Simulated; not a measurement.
# Magnetic state of MnSi from several starts

Does MnSi prefer parallel or opposed moments?

Main program and level: unnamed code; PBE; plane-wave spin-polarised DFT, collinear, default PAW files, self-consistent single point.

The experiments to compare with:

For MnSi, cubic B20 (bulk crystal, 0 K), “Understanding the muSR spectra of MnSi without magnetic polarons” (2014, arxiv:1405.0140) quotes earlier work: moment (static ordered moment per Mn, T to 0 K) about 0.4 μB [Rounded literature value for the low-temperature limit].

Report form: the programs' logs are mostly left out.

The database entry behind the starting cell differs from later determinations by our own check (0.1 to 0.3 % short, probably kX units), so it need not match the best structure at ambient conditions.

In doubt: warnings of the run leave room for a lower electronic state (step 7), so energies may not be the lowest and differences between runs may mislead.

## (1) Set-up

It takes space group P2_13 (No. 198, cubic). Conventional cell: a = 4.548 Å, b = 4.548 Å, c = 4.548 Å, α = 90.00°, β = 90.00°, γ = 90.00°. Nearest to Mn lie 7 Si at 2.30 to 2.53 Å. Nearest to Si lie 7 Mn at 2.30 to 2.53 Å. Farther neighbours are not listed.

## (2) Order 1, typed as ferro ++++

The first start has every moment pointing the same way.

The input, input.yaml:

```yaml
crystal:
  lattice:
    - [4.548, 0.0, 0.0]
    - [0.0, 4.548, 0.0]
    - [0.0, 0.0, 4.548]
  atoms:
    - { symbol: Mn, position: [0.138, 0.138, 0.138], spin: 3.5 }
    - { symbol: Mn, position: [0.362, 0.862, 0.638], spin: 3.5 }
    - { symbol: Mn, position: [0.638, 0.362, 0.862], spin: 3.5 }
    - { symbol: Mn, position: [0.862, 0.638, 0.362], spin: 3.5 }
    - { symbol: Si, position: [0.846, 0.846, 0.846] }
    - { symbol: Si, position: [0.654, 0.154, 0.346] }
    - { symbol: Si, position: [0.346, 0.654, 0.154] }
    - { symbol: Si, position: [0.154, 0.346, 0.654] }
magnetization:
  spin_polarized: true
kpoints:
  mp_grid: { grid: [8, 8, 8] }
hamiltonian:
  xc: pbe
scf:
  occupations: { method: fermi_dirac, width: 0.15 }
  lower_state_search: "off"
checkpoint:
  write: ground.run
  compress: false
  write_wavefunctions: false
  write_every: 100000
```

Command:

```console
> dft run input.yaml --threads 4 --pin off --max-ram 8192MiB --backend cpu --events-out ev --progress --plain --runs-dir out
```

It took 13 s on 4 threads of Arm Neoverse V2, shared host; peak memory 0.56 GiB.

Site moment by atom:

```csv
atom,site moment (μB)
Mn1,0.959
Mn2,0.959
Mn3,0.959
Mn4,0.959
Si5,-0.041
Si6,-0.041
Si7,-0.041
Si8,-0.041
```

The run ends ferromagnetic, with moments up to 0.959 μB.

## (3) Run 2 (antiferro q=(1/2,1/2,1/2) +−+−+−+−)

Wavevectors q are in fractions of the reciprocal vectors of the first cell as typed.

Now an order with opposed moments, at the same cutoff and smearing.

This order needs a doubled cell of 16 atoms.

The input, input.yaml:

```yaml
crystal:
  lattice:
    - [9.096, 0.0, 0.0]
    - [4.548, 4.548, 0.0]
    - [4.548, 0.0, 4.548]
  atoms:
    - { symbol: Mn, position: [0.931, 0.138, 0.138], spin: 3.5 }
    - { symbol: Mn, position: [0.431, 0.138, 0.138], spin: -3.5 }
    - { symbol: Mn, position: [0.431, 0.862, 0.638], spin: 3.5 }
    - { symbol: Mn, position: [0.931, 0.862, 0.638], spin: -3.5 }
    - { symbol: Mn, position: [0.707, 0.362, 0.862], spin: 3.5 }
    - { symbol: Mn, position: [0.207, 0.362, 0.862], spin: -3.5 }
    - { symbol: Mn, position: [0.931, 0.638, 0.362], spin: 3.5 }
    - { symbol: Mn, position: [0.431, 0.638, 0.362], spin: -3.5 }
    - { symbol: Si, position: [0.577, 0.846, 0.846] }
    - { symbol: Si, position: [0.077, 0.846, 0.846] }
    - { symbol: Si, position: [0.077, 0.154, 0.346] }
    - { symbol: Si, position: [0.577, 0.154, 0.346] }
    - { symbol: Si, position: [0.769, 0.654, 0.154] }
    - { symbol: Si, position: [0.269, 0.654, 0.154] }
    - { symbol: Si, position: [0.577, 0.346, 0.654] }
    - { symbol: Si, position: [0.077, 0.346, 0.654] }
magnetization:
  spin_polarized: true
kpoints:
  mp_grid: { grid: [4, 8, 8] }
hamiltonian:
  xc: pbe
scf:
  occupations: { method: fermi_dirac, width: 0.15 }
  lower_state_search: "off"
checkpoint:
  write: ground.run
  compress: false
  write_wavefunctions: false
  write_every: 100000
```

Elapsed: 4.3 min, on 4 threads; peak memory 3.1 GiB.

Residual by cycle:

cycle, log10 residual and a bar from the least value:
```
        1        0.6 ##############################
        6       -1.1 ######################
       11       -3.0 ##############
       15       -3.8 ##########
       20       -4.6 ######
       25       -6.0 
       30       -4.6 ######
       35       -5.9 
       40       -5.8 #
       44       -4.2 ########
       49       -5.0 ####
       54       -4.3 ########
```

The run was cut off at its time limit.

After 54 cycles the residual stands at 5.5e-5.

## (4) Run 3 (antiferro q=(0,0,1/2) +−+−+−−+)

The density is converged from the given moments; the state reached depends on that start.

The cell is doubled to 16 atoms to hold this order.

The input, input.yaml:

```yaml
crystal:
  lattice:
    - [4.548, 0.0, 0.0]
    - [0.0, 4.548, 0.0]
    - [0.0, 0.0, 9.096]
  atoms:
    - { symbol: Mn, position: [0.138, 0.138, 0.069], spin: 3.5 }
    - { symbol: Mn, position: [0.138, 0.138, 0.569], spin: -3.5 }
    - { symbol: Mn, position: [0.362, 0.862, 0.319], spin: 3.5 }
    - { symbol: Mn, position: [0.362, 0.862, 0.819], spin: -3.5 }
    - { symbol: Mn, position: [0.638, 0.362, 0.431], spin: 3.5 }
    - { symbol: Mn, position: [0.638, 0.362, 0.931], spin: -3.5 }
    - { symbol: Mn, position: [0.862, 0.638, 0.181], spin: -3.5 }
    - { symbol: Mn, position: [0.862, 0.638, 0.681], spin: 3.5 }
    - { symbol: Si, position: [0.846, 0.846, 0.423] }
    - { symbol: Si, position: [0.846, 0.846, 0.923] }
    - { symbol: Si, position: [0.654, 0.154, 0.173] }
    - { symbol: Si, position: [0.654, 0.154, 0.673] }
    - { symbol: Si, position: [0.346, 0.654, 0.077] }
    - { symbol: Si, position: [0.346, 0.654, 0.577] }
    - { symbol: Si, position: [0.154, 0.346, 0.327] }
    - { symbol: Si, position: [0.154, 0.346, 0.827] }
magnetization:
  spin_polarized: true
kpoints:
  mp_grid: { grid: [8, 8, 4] }
hamiltonian:
  xc: pbe
scf:
  occupations: { method: fermi_dirac, width: 0.15 }
  lower_state_search: "off"
checkpoint:
  write: ground.run
  compress: false
  write_wavefunctions: false
  write_every: 100000
```

Wall time 2 min (4 threads); peak memory 2.2 GiB; 7.8 min of CPU time.

Site moment by atom:

```csv
atom,site moment (μB)
Mn1,-0.582
Mn2,0.582
Mn3,0.961
Mn4,-0.961
Mn5,0.961
Mn6,-0.961
Mn7,0.582
Mn8,-0.582
Si9,-0.025
Si10,0.025
Si11,-0.011
Si12,0.011
Si13,0.011
Si14,-0.011
Si15,-0.025
Si16,0.025
```

The run ends antiferromagnetic, with moments up to 0.961 μB; some typed moments turned over, 8.66 meV an atom above the first run in free energy.

## (5) Start 4: antiferro q=(0,0,1/2) +−+−−++−

A self-consistent run from these starting moments shows which magnetic state they lead to.

This order needs a doubled cell of 16 atoms.

input.yaml, as its differences from that of step 4:

```diff
@@ -10,6 +10,6 @@
     - { symbol: Mn, position: [0.362, 0.862, 0.819], spin: -3.5 }
-    - { symbol: Mn, position: [0.638, 0.362, 0.431], spin: 3.5 }
-    - { symbol: Mn, position: [0.638, 0.362, 0.931], spin: -3.5 }
-    - { symbol: Mn, position: [0.862, 0.638, 0.181], spin: -3.5 }
-    - { symbol: Mn, position: [0.862, 0.638, 0.681], spin: 3.5 }
+    - { symbol: Mn, position: [0.638, 0.362, 0.431], spin: -3.5 }
+    - { symbol: Mn, position: [0.638, 0.362, 0.931], spin: 3.5 }
+    - { symbol: Mn, position: [0.862, 0.638, 0.181], spin: 3.5 }
+    - { symbol: Mn, position: [0.862, 0.638, 0.681], spin: -3.5 }
     - { symbol: Si, position: [0.846, 0.846, 0.423] }
```

It took 74 s on 4 threads; peak memory 2.2 GiB; 4.9 min of CPU time.

The run ends antiferromagnetic, with moments up to 0.961 μB, 8.66 meV an atom above the first run in free energy.

## (6) Run 5 (antiferro q=(0,1/2,1/2) +−+−−++−)

This order needs a doubled cell of 16 atoms.

This run holds the same structure in another cell (b 4.548 → 9.096 Å, c 9.096 → 6.432 Å, α 90.0 → 45.0°).

The input, input.yaml:

```yaml
crystal:
  lattice:
    - [4.548, 0.0, 0.0]
    - [0.0, 9.096, 0.0]
    - [0.0, 4.548, 4.548]
  atoms:
    - { symbol: Mn, position: [0.138, 0.0, 0.138], spin: 3.5 }
    - { symbol: Mn, position: [0.138, 0.5, 0.138], spin: -3.5 }
    - { symbol: Mn, position: [0.362, 0.112, 0.638], spin: 3.5 }
    - { symbol: Mn, position: [0.362, 0.612, 0.638], spin: -3.5 }
    - { symbol: Mn, position: [0.638, 0.75, 0.862], spin: -3.5 }
    - { symbol: Mn, position: [0.638, 0.25, 0.862], spin: 3.5 }
    - { symbol: Mn, position: [0.862, 0.138, 0.362], spin: 3.5 }
    - { symbol: Mn, position: [0.862, 0.638, 0.362], spin: -3.5 }
    - { symbol: Si, position: [0.846, 0.0, 0.846] }
    - { symbol: Si, position: [0.846, 0.5, 0.846] }
    - { symbol: Si, position: [0.654, 0.904, 0.346] }
    - { symbol: Si, position: [0.654, 0.404, 0.346] }
    - { symbol: Si, position: [0.346, 0.25, 0.154] }
    - { symbol: Si, position: [0.346, 0.75, 0.154] }
    - { symbol: Si, position: [0.154, 0.846, 0.654] }
    - { symbol: Si, position: [0.154, 0.346, 0.654] }
magnetization:
  spin_polarized: true
kpoints:
  mp_grid: { grid: [8, 4, 8] }
hamiltonian:
  xc: pbe
scf:
  occupations: { method: fermi_dirac, width: 0.15 }
  lower_state_search: "off"
checkpoint:
  write: ground.run
  compress: false
  write_wavefunctions: false
  write_every: 100000
```

It took 79 s on 4 threads; peak memory 2.2 GiB.

The run ends antiferromagnetic, with moments up to 0.834 μB, 10.4 meV an atom above the first run in free energy.

## (7) Run 6 (antiferro ++−−)

input.yaml, the sections that differ from step 6:

```yaml
crystal:
  lattice:
    - [4.548, 0.0, 0.0]
    - [0.0, 4.548, 0.0]
    - [0.0, 0.0, 4.548]
  atoms:
    - { symbol: Mn, position: [0.138, 0.138, 0.138], spin: 3.5 }
    - { symbol: Mn, position: [0.362, 0.862, 0.638], spin: 3.5 }
    - { symbol: Mn, position: [0.638, 0.362, 0.862], spin: -3.5 }
    - { symbol: Mn, position: [0.862, 0.638, 0.362], spin: -3.5 }
    - { symbol: Si, position: [0.846, 0.846, 0.846] }
    - { symbol: Si, position: [0.654, 0.154, 0.346] }
    - { symbol: Si, position: [0.346, 0.654, 0.154] }
    - { symbol: Si, position: [0.154, 0.346, 0.654] }
kpoints:
  mp_grid: { grid: [8, 8, 8] }
# magnetization, hamiltonian, scf, checkpoint: as in step 6
```

Wall time 81 s (4 threads); peak memory 1.3 GiB; 5.3 min of CPU time.

The run ends antiferromagnetic, with moments up to 0.252 μB, 14.9 meV an atom above the first run in free energy.

## (8) The states side by side

Lowest of the starts tried; no proof of the ground state; «order kept» is no where a typed moment turned over or fell under 0.15 μB. Ranking, by row:

```csv
typed order,final state,order kept,energy over the lowest (meV an atom),energy (meV a magnetic atom),largest moment (μB),net moment (μB a cell),atoms
ferro ++++,ferromagnetic,yes,0,0,0.959,3.761,8
"antiferro q=(0,0,1/2) +-+-+--+",antiferromagnetic,no,8.664,17.33,0.961,0,16
"antiferro q=(0,0,1/2) +-+--++-",antiferromagnetic,yes,8.664,17.33,0.961,0,16
"antiferro q=(0,1/2,1/2) +-+--++-",antiferromagnetic,yes,10.37,20.74,0.834,0,16
antiferro ++--,antiferromagnetic,yes,14.95,29.89,0.252,0,8
```

## (9) Outcome

| Property | Result |
| --- | --- |
| lowest state found | ferromagnetic (typed ferro ++++) |
| largest site moment in that state | 0.959 μB |
| net moment a cell in that state | 3.76 μB |
| next state | antiferromagnetic, 17.3 meV a magnetic atom higher |

**Reading.** Of the runs that finished, the ferromagnetic state from the start «ferro ++++» lies lowest, with moments up to 0.959 μB, 17 meV a magnetic atom below the next, an antiferromagnetic state. 1 of 5 starts lost or turned typed moments, so their energies belong to the state reached, not the one typed. Not in the ranking, since the run did not finish: «antiferro q=(1/2,1/2,1/2) +−+−+−+−». These are free energies at a smearing of 0.15 eV; extrapolated to zero width the step to the next state is 27.4 meV a magnetic atom.

To bear in mind: Only free energies at a smearing of 0.15 eV are compared; with states at the Fermi level the differences shift at zero width. Only 4 distinct end states were reached, which is no proof of the ground state: further patterns and wavevectors are not in the ranking. Computed site moments are spin alone, inside a sphere; measured ones hold the orbital part as well. The cell is a database entry; whether it is the phase that this substance takes at low temperature was not checked, so the results belong to this structure alone. The program's own search for lower states was off in the run that this rests on.

Comparison with the measured values:

| quantity | measured | PBE |
| --- | --- | --- |
| moment (Mn) (μB) | 0.4 | 0.96 (+139.8 %) |

Measured values from arxiv:1405.0140 (2014).

**Verdict.** The moment is off by +139.8 %. No cell relaxation is part of this session.

[Logs and program files are shortened in this print: banners, set-up blocks, solver, clock and traceback lines can be left out without a mark of their own.]

[Logs are printed without paths, hosts, clocks, repeated set-up lines and the standing remarks that a program may print on its own settings, such as how far it seeks lower states.]

[Hosts, paths, dates, database ids (printed as entryN), source tags and the programs' standing remarks are cut or masked in the printed files.]

[Where a cell is said to come from a database of computed structures, the database is the Materials Project.]
